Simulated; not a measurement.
# AgBr: band edges, effective masses and transport

How do electrons and holes move in AgBr? Find the band edges, their curvature and the transport coefficients against doping.

Main program and level: unnamed code; DFT LDA, scalar-relativistic, plane waves, norm-conserving pseudopotentials.

The database entry behind the starting cell differs from later determinations by our own check (about 0.6 % short of the room-temperature cell), so it need not match the best structure at ambient conditions.

**1. The starting structure**

The structure is cubic, space group Fm-3m (No. 225). Conventional cell: a = 5.740 Å, b = 5.740 Å, c = 5.740 Å, α = 90.00°, β = 90.00°, γ = 90.00°. Ag has 6 Br at 2.87 Å nearest. Nearest to Br lie 6 Ag at 2.87 Å. Farther neighbours and most contacts between anions are not listed.

Structure file:

```cif
data_structure
_symmetry_space_group_name_H-M 'P 1'
_symmetry_Int_Tables_number 1
_cell_length_a 4.0590
_cell_length_b 4.0590
_cell_length_c 4.0590
_cell_angle_alpha 60.000
_cell_angle_beta 60.000
_cell_angle_gamma 60.000
_cell_volume 47.29
loop_
_atom_site_label
_atom_site_type_symbol
_atom_site_fract_x
_atom_site_fract_y
_atom_site_fract_z
_atom_site_occupancy
Ag1 Ag 0.00000 0.00000 0.00000 1
Br2 Br 0.50000 0.50000 0.50000 1
```

**2. A first look on a coarse mesh**

A coarse mesh with broad smearing shows cheaply whether there is a gap and how far the cell is from rest. The later settings follow from it.

input.yaml

```yaml
crystal:
  lattice:
    - [0.0, 2.87015, 2.87015]
    - [2.87015, 0.0, 2.87015]
    - [2.87015, 2.87015, 0.0]
  atoms:
    - { symbol: Ag, position: [0.0, 0.0, 0.0] }
    - { symbol: Br, position: [0.5, 0.5, 0.5] }
kpoints:
  mp_grid: { grid: [6, 6, 6] }
hamiltonian:
  xc: lda
  pseudopotentials: { kind: nc }
scf:
  occupations: { method: gaussian, width: 0.05 }
output:
  forces: true
  stress: true
  eigenvalues: true
```

Launch:

```console
$ dft run input.yaml --threads 4 --pin off --max-ram 9216MiB --backend cpu --events-out ev --progress --plain --runs-dir out
```

The program printed:

```text
Engine: dft, aarch64-unknown-linux-gnu
Pseudopotentials: kind: nc
Pseudopotential: Ag, nc, valence charge 19, recommended cutoff 1170.089609 eV (normal), Ag.nc.paw (PseudoDojo's, or run here from an input of PseudoDojo's)
Pseudopotential: Br, nc, valence charge 7, recommended cutoff 598.650497 eV (normal), Br.nc.paw (PseudoDojo's, or run here from an input of PseudoDojo's)
Functional definition: SPW92
  exchange = slater_x
  correlation = pw_c
Crystal: 2 atoms, lattice volume = 47.287 Å³
Basis set: ecut = 1170.089609 eV, 4285 PW (Γ)
Bands: 17, of which v1, the nominal top of the filled ones, is band 13 counted from 1 (12 counted from 0)
Symmetry: 48 space group operations
Space group: Fm-3m (ITA 225), of the structure as read, at distance tolerance 3.6e-5 Å
k-points: 16 of 216
Non-local potential: Ag, projectors of the file, l = 0: 2, l = 1: 2, l = 2: 2
Non-local potential: Br, projectors of the file, l = 0: 2, l = 1: 2, l = 2: 2
Initial density: superposition of atomic densities (chi_scale 0.1, normalization cell, long waves kept (reshape's long-wave potential 0.00 eV rms))
Initial wavefunctions: pseudopotential atomic-orbital guess
Functional: x = slater, c = lda
SCF iter   1: F=—  HF=-4647.708756 eV  |F-HF|=—  |Δ(HF+E_count)|=         —  Δρ=4.77e-2  dr2=1.28e0  ethr=3.10e-3  ⟨swp⟩=5.2  Hψ=1409  notcnv=0
preconditioner: auto → none  [insulator: Δε(μ)=0.425 eV  Ē_g=10.929 eV  σ=0.050 eV  W_gap=1.00  n_scr=14 (ndim 8)  ℏωp=22.9 eV  f_vac=0.008  D(μ)=0.00/eV (n_scr^D=0)  ε∞_Penn≈5.4]
SCF iter   2: F=—  HF=-4647.382760 eV  |F-HF|=—  |Δ(HF+E_count)|=   3.26e-1  Δρ=2.63e-2  dr2=3.00e-1  ethr=3.10e-3  ⟨swp⟩=3.8  Hψ=750  notcnv=0
SCF iter   3: F=—  HF=-4647.293466 eV  |F-HF|=—  |Δ(HF+E_count)|=   8.93e-2  Δρ=3.55e-3  dr2=2.63e-3  ethr=1.15e-3  ⟨swp⟩=2.9  Hψ=590  notcnv=0
SCF iter   4: F=—  HF=-4647.293163 eV  |F-HF|=—  |Δ(HF+E_count)|=   3.02e-4  Δρ=1.28e-3  dr2=2.63e-4  ethr=1.01e-5  ⟨swp⟩=2.1  Hψ=445  notcnv=0
SCF iter   5: F=—  HF=-4647.293148 eV  |F-HF|=—  |Δ(HF+E_count)|=   1.55e-5  Δρ=1.67e-4  dr2=1.07e-5  ethr=1.01e-6  ⟨swp⟩=2.2  Hψ=479  notcnv=0
SCF iter   6: F=—  HF=-4647.293023 eV  |F-HF|=—  |Δ(HF+E_count)|=   1.25e-4  Δρ=3.07e-5  dr2=1.66e-7  ethr=4.13e-8  ⟨swp⟩=2.4  Hψ=412  notcnv=0
SCF iter   7: F=-4647.293023 eV  HF=-4647.293023 eV  |F-HF|=3.16e-8  |Δ(HF+E_count)|=   6.63e-8  Δρ=1.09e-5  dr2=3.59e-8  ethr=3.85e-10  ⟨swp⟩=6.6  Hψ=1406  notcnv=0
SCF 1 converged in 7 iterations: F = -4647.293023 eV  dr2 = 3.59e-8
SCF converged after 7 iterations
Free energy (F): -4647.293023 eV
Harris-Foulkes:  -4647.293023 eV  (|F-HF|=3.16e-8)
Internal energy: -4647.293023 eV  (E = F + TS)
E sigma→0 (E₀):  -4647.293023 eV
Fermi energy:    8.113318 eV
--- Per-component energies (eV) ---
  E_band       = -369.590856
  E_kinetic    = 1565.733629
  E_local      = -4137.175849  (includes V_loc(G=0)·N_el)
  E_nonlocal   = -3.159600
  E_hartree    = 1415.859739
  E_xc         = -767.232426
  E_vxc        = -626.695677  (∫ρ·V_xc dr)
  E_ewald      = -2721.318514
  E_smearing   = -0.000000  (= −TS)
  E_closure    = -0.000000  (closes the sum)
  Σ components = -4647.293023   (vs F -4647.293023, Δ=0.00e0)
--- Forces (eV/Å), atoms counted from 1 ---
  atom   1  Ag    -0.00000000    -0.00000000    -0.00000000
  atom   2  Br     0.00000000    -0.00000000     0.00000000
  max |Σ_I F_I| component: 7.56e-31 eV/Å
--- Stress (GPa, compression-positive) ---
       -4.207421      -0.000000      -0.000000
        0.000000      -4.207421      -0.000000
       -0.000000      -0.000000      -4.207421
  P = ⅓ Tr σ = -4.2074 GPa (-42.074 kbar)
--- Band table (eV; the first three rows and the last of 16) ---
  k-point 0: bands = [... 9 lower, 5.0642, 5.9880, 5.9880, 5.9880, 8.2938, 17.7748, 17.7748, 17.7748]
  k-point 1: bands = [... 9 lower, 5.1400, 5.5336, 6.6800, 6.6800, 9.6633, 15.8064, 16.9179, 16.9179]
  k-point 2: bands = [... 9 lower, 5.2979, 5.6225, 7.5424, 7.5424, 11.1832, 14.3714, 15.2089, 15.2089]
  k-point 15: bands = [... 9 lower, 5.4876, 5.5015, 5.5713, 6.2245, 10.7243, 15.0430, 15.9016, 16.0020]
```

Elapsed: 0.64 s, on 4 threads of Arm Neoverse V1, shared host; peak memory 0.36 GiB.

In the SCF lines HF is the Harris–Foulkes energy and dr2 the Hartree energy of the density residual, in eV; the loop may stop once dr2 is under the threshold and the program's other checks hold. Hψ counts applications of the Hamiltonian.

This step gave:

```
free energy                         : -4647.2930 eV
pressure                            : -4.207 GPa
energy per atom                     : -2323.6465 eV
volume per atom                     : 23.64 Å³
VBM k                               : 0, 0, -0.5
CBM k                               : 0, 0, 0
gap on the ground-state mesh        : 0.3744 eV
direct gap on the ground-state mesh : 2.306 eV
```

The cell starts stretched (-4.2 GPa), and the mesh shows a gap of 0.37 eV.

**3. The cell as tabulated**

The cell keeps its given size, so that the results do not carry the functional's error in volume. Symmetry or small forces leave the ions in place.

input.yaml, the sections that differ from step 2:

```yaml
kpoints:
  mp_grid: { grid: [10, 10, 10] }
scf:
  occupations: { method: gaussian, width: 0.02 }
output:
  forces: true
  stress: true
  eigenvalues: true
  populations: true
  write_density: true
  write_potential: true
  elf: true
  volumetric_format: npy
# crystal, hamiltonian: as in step 2
```

The program printed:

```text
[...]
Crystal: 2 atoms, lattice volume = 47.287 Å³
Basis set: ecut = 1170.089609 eV, 4285 PW (Γ)
Bands: 17, of which v1, the nominal top of the filled ones, is band 13 counted from 1 (12 counted from 0)
Symmetry: 48 space group operations
[...]
k-points: 47 of 1000
[...]
SCF iter   1: F=—  HF=-4647.711573 eV  |F-HF|=—  |Δ(HF+E_count)|=         —  Δρ=4.77e-2  dr2=1.28e0  ethr=3.10e-3  ⟨swp⟩=5.0  Hψ=4185  notcnv=0
[...]
SCF iter   7: F=-4647.294862 eV  HF=-4647.294862 eV  |F-HF|=3.44e-8  |Δ(HF+E_count)|=   6.05e-8  Δρ=1.08e-5  dr2=3.86e-8  ethr=3.85e-10  ⟨swp⟩=11.2  Hψ=6553  notcnv=0
SCF 1 converged in 7 iterations: F = -4647.294862 eV  dr2 = 3.86e-8
SCF converged after 7 iterations
Free energy (F): -4647.294862 eV
[...]
Internal energy: -4647.294862 eV  (E = F + TS)
E sigma→0 (E₀):  -4647.294862 eV
Fermi energy:    8.106773 eV
[...]
--- Stress (GPa, compression-positive) ---
       -4.232233       0.000000       0.000000
       -0.000000      -4.232233       0.000000
        0.000000      -0.000000      -4.232233
  P = ⅓ Tr σ = -4.2322 GPa (-42.322 kbar)
--- Band table (eV; the first three rows and the last of 47) ---
  k-point 0: bands = [... 9 lower, 5.0640, 5.9861, 5.9861, 5.9861, 8.2934, 17.7742, 17.7742, 17.7742]
  k-point 1: bands = [... 9 lower, 5.0927, 5.6591, 6.3112, 6.3112, 8.9199, 16.6962, 17.5417, 17.5417]
  k-point 2: bands = [... 9 lower, 5.1693, 5.5267, 6.8671, 6.8671, 10.0403, 15.4052, 16.5413, 16.5413]
  k-point 46: bands = [... 9 lower, 5.4876, 5.5522, 5.5873, 6.2863, 11.1723, 15.1696, 15.2787, 15.7629]
--- Löwdin populations: 2 sites ---
  site symbol       q [e]
     0     Ag     18.5107
     1     Br      7.3982
  spilling = 0.003505 (of n_electrons = 26.000000)
```

It took 2.3 s on 4 threads; peak memory 0.46 GiB.

Numbers from this step:

- free energy: -4647.2949 eV
- pressure: -4.232 GPa
- energy per atom: -2323.6474 eV
- gap on the ground-state mesh: 0.3754 eV
- direct gap on the ground-state mesh: 2.307 eV

ELF in the ac plane of the conventional cell at fractional y = 0.000, with atoms of Ag and Br within 0.2 Å of it. It is the smooth field of the valence electrons, not physical close to the nuclei.

Values, 16 rows by 16 columns, each cell a mean:
```
0.51 0.71 0.42 0.17 0.35 0.77 0.79 0.36 0.21 0.65 0.84 0.58 0.18 0.27 0.61 0.60
0.65 0.51 0.27 0.13 0.29 0.69 0.84 0.79 0.77 0.84 0.80 0.48 0.15 0.19 0.40 0.61
0.29 0.22 0.14 0.09 0.17 0.46 0.69 0.77 0.79 0.74 0.59 0.28 0.10 0.11 0.19 0.27
0.19 0.17 0.13 0.07 0.07 0.17 0.29 0.35 0.36 0.32 0.22 0.10 0.06 0.10 0.15 0.18
0.59 0.54 0.39 0.18 0.07 0.09 0.13 0.17 0.18 0.15 0.11 0.07 0.10 0.28 0.48 0.58
0.84 0.82 0.71 0.39 0.13 0.14 0.27 0.42 0.46 0.35 0.20 0.11 0.22 0.59 0.80 0.84
0.53 0.76 0.82 0.54 0.17 0.22 0.51 0.71 0.68 0.63 0.35 0.15 0.32 0.74 0.84 0.65
0.07 0.53 0.84 0.59 0.19 0.29 0.65 0.51 0.26 0.68 0.46 0.18 0.36 0.79 0.77 0.21
0.21 0.65 0.84 0.58 0.18 0.27 0.61 0.60 0.51 0.71 0.42 0.17 0.35 0.77 0.79 0.36
0.77 0.84 0.80 0.48 0.15 0.19 0.40 0.61 0.65 0.51 0.27 0.13 0.29 0.69 0.84 0.79
0.79 0.74 0.59 0.28 0.10 0.11 0.19 0.27 0.29 0.22 0.14 0.09 0.17 0.46 0.69 0.77
0.36 0.32 0.22 0.10 0.06 0.10 0.15 0.18 0.19 0.17 0.13 0.07 0.07 0.17 0.29 0.35
0.18 0.15 0.11 0.07 0.10 0.28 0.48 0.58 0.59 0.54 0.39 0.18 0.07 0.09 0.13 0.17
0.46 0.35 0.20 0.11 0.22 0.59 0.80 0.84 0.84 0.82 0.71 0.39 0.13 0.14 0.27 0.42
0.68 0.63 0.35 0.15 0.32 0.74 0.84 0.65 0.53 0.76 0.82 0.54 0.17 0.22 0.51 0.71
0.26 0.68 0.46 0.18 0.36 0.79 0.77 0.21 0.07 0.53 0.84 0.59 0.19 0.29 0.65 0.51
```
Columns run along a (5.7 Å), rows up along c (5.7 Å), edges of the conventional cell, whose origin can differ from the input's. Atoms in or near the plane, at fractional coordinates: Ag at (0.00, 0.00), Ag at (0.50, 0.50), Br at (0.50, 0.00), Br at (0.00, 0.50).

Valence density in the ac plane of the conventional cell at fractional y = 0.000, with atoms of Ag and Br within 0.2 Å of it. It is the smooth field of the valence electrons, not physical close to the nuclei.

Ten steps, logarithmic in the rise over the least value, from '_' (0 e/Å³) to '@' (12 e/Å³), each cell a mean:
```
@@@@++::::--==----====::..--##@@
%%**--....::========--....::++##
==--..____..::------::____..::--
::..________..::::..________....
::::..______..::::::..______..::
====::..__..--++**==::..__::--==
======::..--**@@@@%%==::..--====
..====::::==%%@@%%@@**::::--==--
--====::..--##@@@@@@++::::--==--
====--....::++##%%**--....::====
----::____..::--==--..____..::--
::..________....::..________..::
::::..______..::::::..______..::
**==::..__::--======::..__..--++
@@%%==::..--==========::..--**@@
%%@@**::::--==--..====::::==%%@@
```
Columns run along a (5.7 Å), rows up along c (5.7 Å), edges of the conventional cell, whose origin can differ from the input's. Atoms in or near the plane, at fractional coordinates: Ag at (0.00, 0.00), Ag at (0.50, 0.50), Br at (0.50, 0.00), Br at (0.00, 0.50).

Electrostatic potential energy in the ac plane of the conventional cell at fractional y = 0.000, with atoms of Ag and Br within 0.2 Å of it. With pseudopotentials it is smooth inside the atoms' cores, unlike the true potential.

Values in eV, 16 rows by 16 columns, each cell a mean:
```
-137  -79  -10    7    9    2  -32  -95 -114  -61   -9    7    9    2  -37 -123
 -48  -19    2    9   11    7   -7  -32  -40  -18    2   10   11    7   -7  -37
   0    4    9   11   12   11    7    2    0    4    9   12   12   10    7    2
   9   10   11   12   12   12   11    9    9   10   11   12   12   12   11    9
   7    9   11   12   12   11    9    7    6    8   11   12   12   12   10    7
 -13   -3    7   11   11    9    2  -10  -14   -3    6   11   11    9    2   -9
 -75  -38   -3    9   10    4  -19  -79  -98  -45   -3    8   10    4  -18  -61
-134  -75  -13    7    9    0  -48 -137 -141  -98  -14    6    9    0  -40 -114
-114  -61   -9    7    9    2  -37 -123 -137  -79  -10    7    9    2  -32  -95
 -40  -18    2   10   11    7   -7  -37  -48  -19    2    9   11    7   -7  -32
   0    4    9   12   12   10    7    2    0    4    9   11   12   11    7    2
   9   10   11   12   12   12   11    9    9   10   11   12   12   12   11    9
   6    8   11   12   12   12   10    7    7    9   11   12   12   11    9    7
 -14   -3    6   11   11    9    2   -9  -13   -3    7   11   11    9    2  -10
 -98  -45   -3    8   10    4  -18  -61  -75  -38   -3    9   10    4  -19  -79
-141  -98  -14    6    9    0  -40 -114 -134  -75  -13    7    9    0  -48 -137
```
Columns run along a (5.7 Å; values clipped at the 3rd and 97th percentile), rows up along c (5.7 Å), edges of the conventional cell, whose origin can differ from the input's. Atoms in or near the plane, at fractional coordinates: Ag at (0.00, 0.00), Ag at (0.50, 0.50), Br at (0.50, 0.00), Br at (0.00, 0.50).

**4. Bands over the whole zone**

A mesh of 16×16×16 points at fixed density shows where the extrema lie and feeds the interpolation.

input.yaml, the sections that differ from step 3:

```yaml
kpoints:
  mp_grid: { grid: [10, 10, 10] }
  band_path:
    path:
      - [[0.0, 0.0, 0.0], [0.5, 0.0, 0.5], [0.625, 0.25, 0.625]]
      - [[0.375, 0.375, 0.75], [0.0, 0.0, 0.0], [0.5, 0.5, 0.5], [0.5, 0.25, 0.75], [0.5, 0.0, 0.5]]
    npoints: 8
scf:
  occupations: { method: gaussian, width: 0.01 }
  n_extra_bands: 8
output:
  eigenvalues: true
  boltztrap: { nscf_kmesh: [16, 16, 16] }
checkpoint:
  read: start.run
  write: ck
  compress: false
  write_wavefunctions: false
  write_every: 100000
# crystal, hamiltonian: as in step 3
```

The program printed:

```text
[...]
Crystal: 2 atoms, lattice volume = 47.287 Å³
Basis set: ecut = 1170.089609 eV, 4285 PW (Γ)
Bands: 21, of which v1, the nominal top of the filled ones, is band 13 counted from 1 (12 counted from 0)
Symmetry: 48 space group operations
[...]
k-points: 47 of 1000
[...]
Stability of the state it starts from, as read at its close in the unpolarized treatment: not read negative (Ritz values of 1 − χ₀K, real part plus size of imaginary part, from 1.0 to 1.7, by its mixing steps under the symmetry group of the SCF that read it)
[...]
iter 1 solved again at ethr=7.58e-9 eV; its pass at ethr=3.10e-3 eV (dr2=1.97e-6 eV) is discarded
[...]
SCF iter   2: F=-4647.294862 eV  HF=-4647.294862 eV  |F-HF|=8.15e-9  |Δ(HF+E_count)|=   1.11e-6  Δρ=4.48e-6  dr2=8.79e-9  ethr=1.45e-10  ⟨swp⟩=5.0  Hψ=3130  notcnv=0
SCF 1 converged in 2 iterations: F = -4647.294862 eV  dr2 = 8.79e-9
NSCF: frozen V_eff on 50 k-points
[...]
SCF converged after 2 iterations
Free energy (F): -4647.294862 eV
[...]
Internal energy: -4647.294862 eV  (E = F + TS)
E sigma→0 (E₀):  -4647.294862 eV
Fermi energy:    8.106041 eV
[...]
--- Band table (eV; the first three rows and the last of 47) ---
  k-point 0: bands = [... 9 lower, 5.0643, 5.9860, 5.9860, 5.9860, 8.2934, 17.7743, 17.7743, 17.7743, ... 4 higher]
  k-point 1: bands = [... 9 lower, 5.0930, 5.6592, 6.3113, 6.3113, 8.9200, 16.6962, 17.5417, 17.5417, ... 4 higher]
  k-point 2: bands = [... 9 lower, 5.1696, 5.5269, 6.8672, 6.8672, 10.0403, 15.4053, 16.5414, 16.5414, ... 4 higher]
  k-point 46: bands = [... 9 lower, 5.4879, 5.5524, 5.5875, 6.2865, 11.1723, 15.1696, 15.2788, 15.7629, ... 4 higher]
```

Elapsed: 6.6 s, on 4 threads; peak memory 0.55 GiB.

Numbers from this step:

```yaml
gap_on_the_ground_state_mesh: 0.3753 eV
```

Electronic bands along the path, in eV, zero at the Fermi level of the run; v1 is the highest filled band, c1 the lowest empty one:

| point | v4 | v3 | v2 | v1 | c1 | c2 |
| --- | --- | --- | --- | --- | --- | --- |
| Γ | -3.04 | -2.12 | -2.12 | -2.12 | 0.19 | 9.67 |
| halfway | -2.96 | -2.07 | -2.07 | -1.92 | 2.90 | 6.28 |
| X | -2.88 | -2.62 | -2.62 | -2.53 | 1.16 | 6.75 |
| halfway | -2.63 | -2.57 | -2.37 | -2.22 | 1.59 | 6.75 |
| U | -2.67 | -2.44 | -2.27 | -1.42 | 2.55 | 6.48 |
| jump to K | -2.67 | -2.44 | -2.27 | -1.42 | 2.55 | 6.48 |
| halfway | -2.80 | -2.31 | -1.99 | -0.40 | 3.38 | 6.09 |
| Γ | -3.04 | -2.12 | -2.12 | -2.12 | 0.19 | 9.67 |
| halfway | -2.89 | -2.56 | -0.96 | -0.96 | 2.46 | 6.79 |
| L | -2.73 | -2.38 | -0.19 | -0.19 | 3.31 | 6.18 |
| halfway | -2.72 | -2.44 | -1.42 | -0.82 | 4.11 | 4.85 |
| W | -2.62 | -2.52 | -2.52 | -1.79 | 3.41 | 6.73 |
| halfway | -2.63 | -2.62 | -2.56 | -2.02 | 2.04 | 6.83 |
| X | -2.88 | -2.62 | -2.62 | -2.53 | 1.16 | 6.75 |

The electronic bands as a text plot (rows in eV, shown from -5.5 to 4.5 only):

```
    4.3 |                   ++++                     +
    3.9 |                                           + ++
    3.5 |                  +    +               ++++    +++
    3.1 |     ++                             +++           ++
    2.6 |       ++        +                 +
    2.2 |    +           +       ++                          +
    1.8 |         +     +                  +                  +
    1.4 |  ++      ++ ++           ++                          ++
    1.0 |            +                   ++
    0.5 | +                          +  +
    0.1 |+                            ++
   -0.3 |                   *****              ******
   -0.7 |                  *     **          **     ***
   -1.1 |                          **      **        * *
   -1.6 |                **              **           * **
   -2.0 |**********     *   *************              ** *****
   -2.4 |       **********************  *************************
   -2.8 |  ***************************   ************************
   -3.2 |**************            ********                     *
   -3.7 |             ***       *****      *                 ***
   -4.1 |  **           ***********        ****        *******
   -4.5 |    *     ******** **** **         *  ******** *********
   -4.9 |     *****        ******            **       **
   -5.3 |                                      *******
         Γ           X  U|K            Γ         L        W     X
```

The path shows an indirect gap of 0.38 eV (valence top at L, conduction bottom at Γ). The least direct gap is 2.31 eV.

(Continued in part 2 of 2.)

[Launcher and loader lines and one remark on files are left out of these logs.]

[Logs are printed without paths, hosts, clocks, repeated set-up lines and the standing remarks that a program may print on its own settings, such as how far it seeks lower states.]

[Hosts, paths, dates, database ids (printed as entryN), source tags and the programs' standing remarks are cut or masked in the printed files.]
